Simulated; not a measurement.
Records of electronic-structure calculations.

### Si7Ge (P-43m) as a reference phase

Symmetry: P-43m, No. 215, cubic system. Conventional cell: a = 5.459 Å, b = 5.459 Å, c = 5.459 Å, α = 90.00°, β = 90.00°, γ = 90.00°. Nearest to Si lie 3 Si at 2.36 Å and 1 Ge at 2.39 Å. Si has 4 Si at 2.36 Å nearest. Ge has 4 Si at 2.39 Å nearest. Farther neighbours are not listed.

```yaml
method: plane-wave PAW DFT, PBEsol; relaxation of a reference phase for chemical potentials; PAW set soft_1
program: unnamed code
settings: cutoff 420 eV, 5×5×5 k-mesh, smearing width 0.01 eV, PAW set soft 1
cost: 1 run, 3.2 s in all on 4 threads of Intel Xeon Platinum 8375C at 2.90GHz (Ice Lake), shared host (the runs of this entry)
formation_energy_from_si_diamond_and_ge_diamond: 0.005 eV/atom
volume_per_atom_start_and_end: 20.41 and 20.33 Å³
cell_vectors_at_the_end_lengths: 5.459, 5.459, 5.459 Å
```

The cell shrank by 0.4 % in volume. The energy per atom is on the program's own zero and has a meaning only in differences between runs alike.

[Logs are printed without paths, hosts, clocks, repeated set-up lines and the standing remarks that a program may print on its own settings, such as how far it seeks lower states.]

[Hosts, paths, dates, database ids (printed as entryN), source tags and the programs' standing remarks are cut or masked in the printed files.]
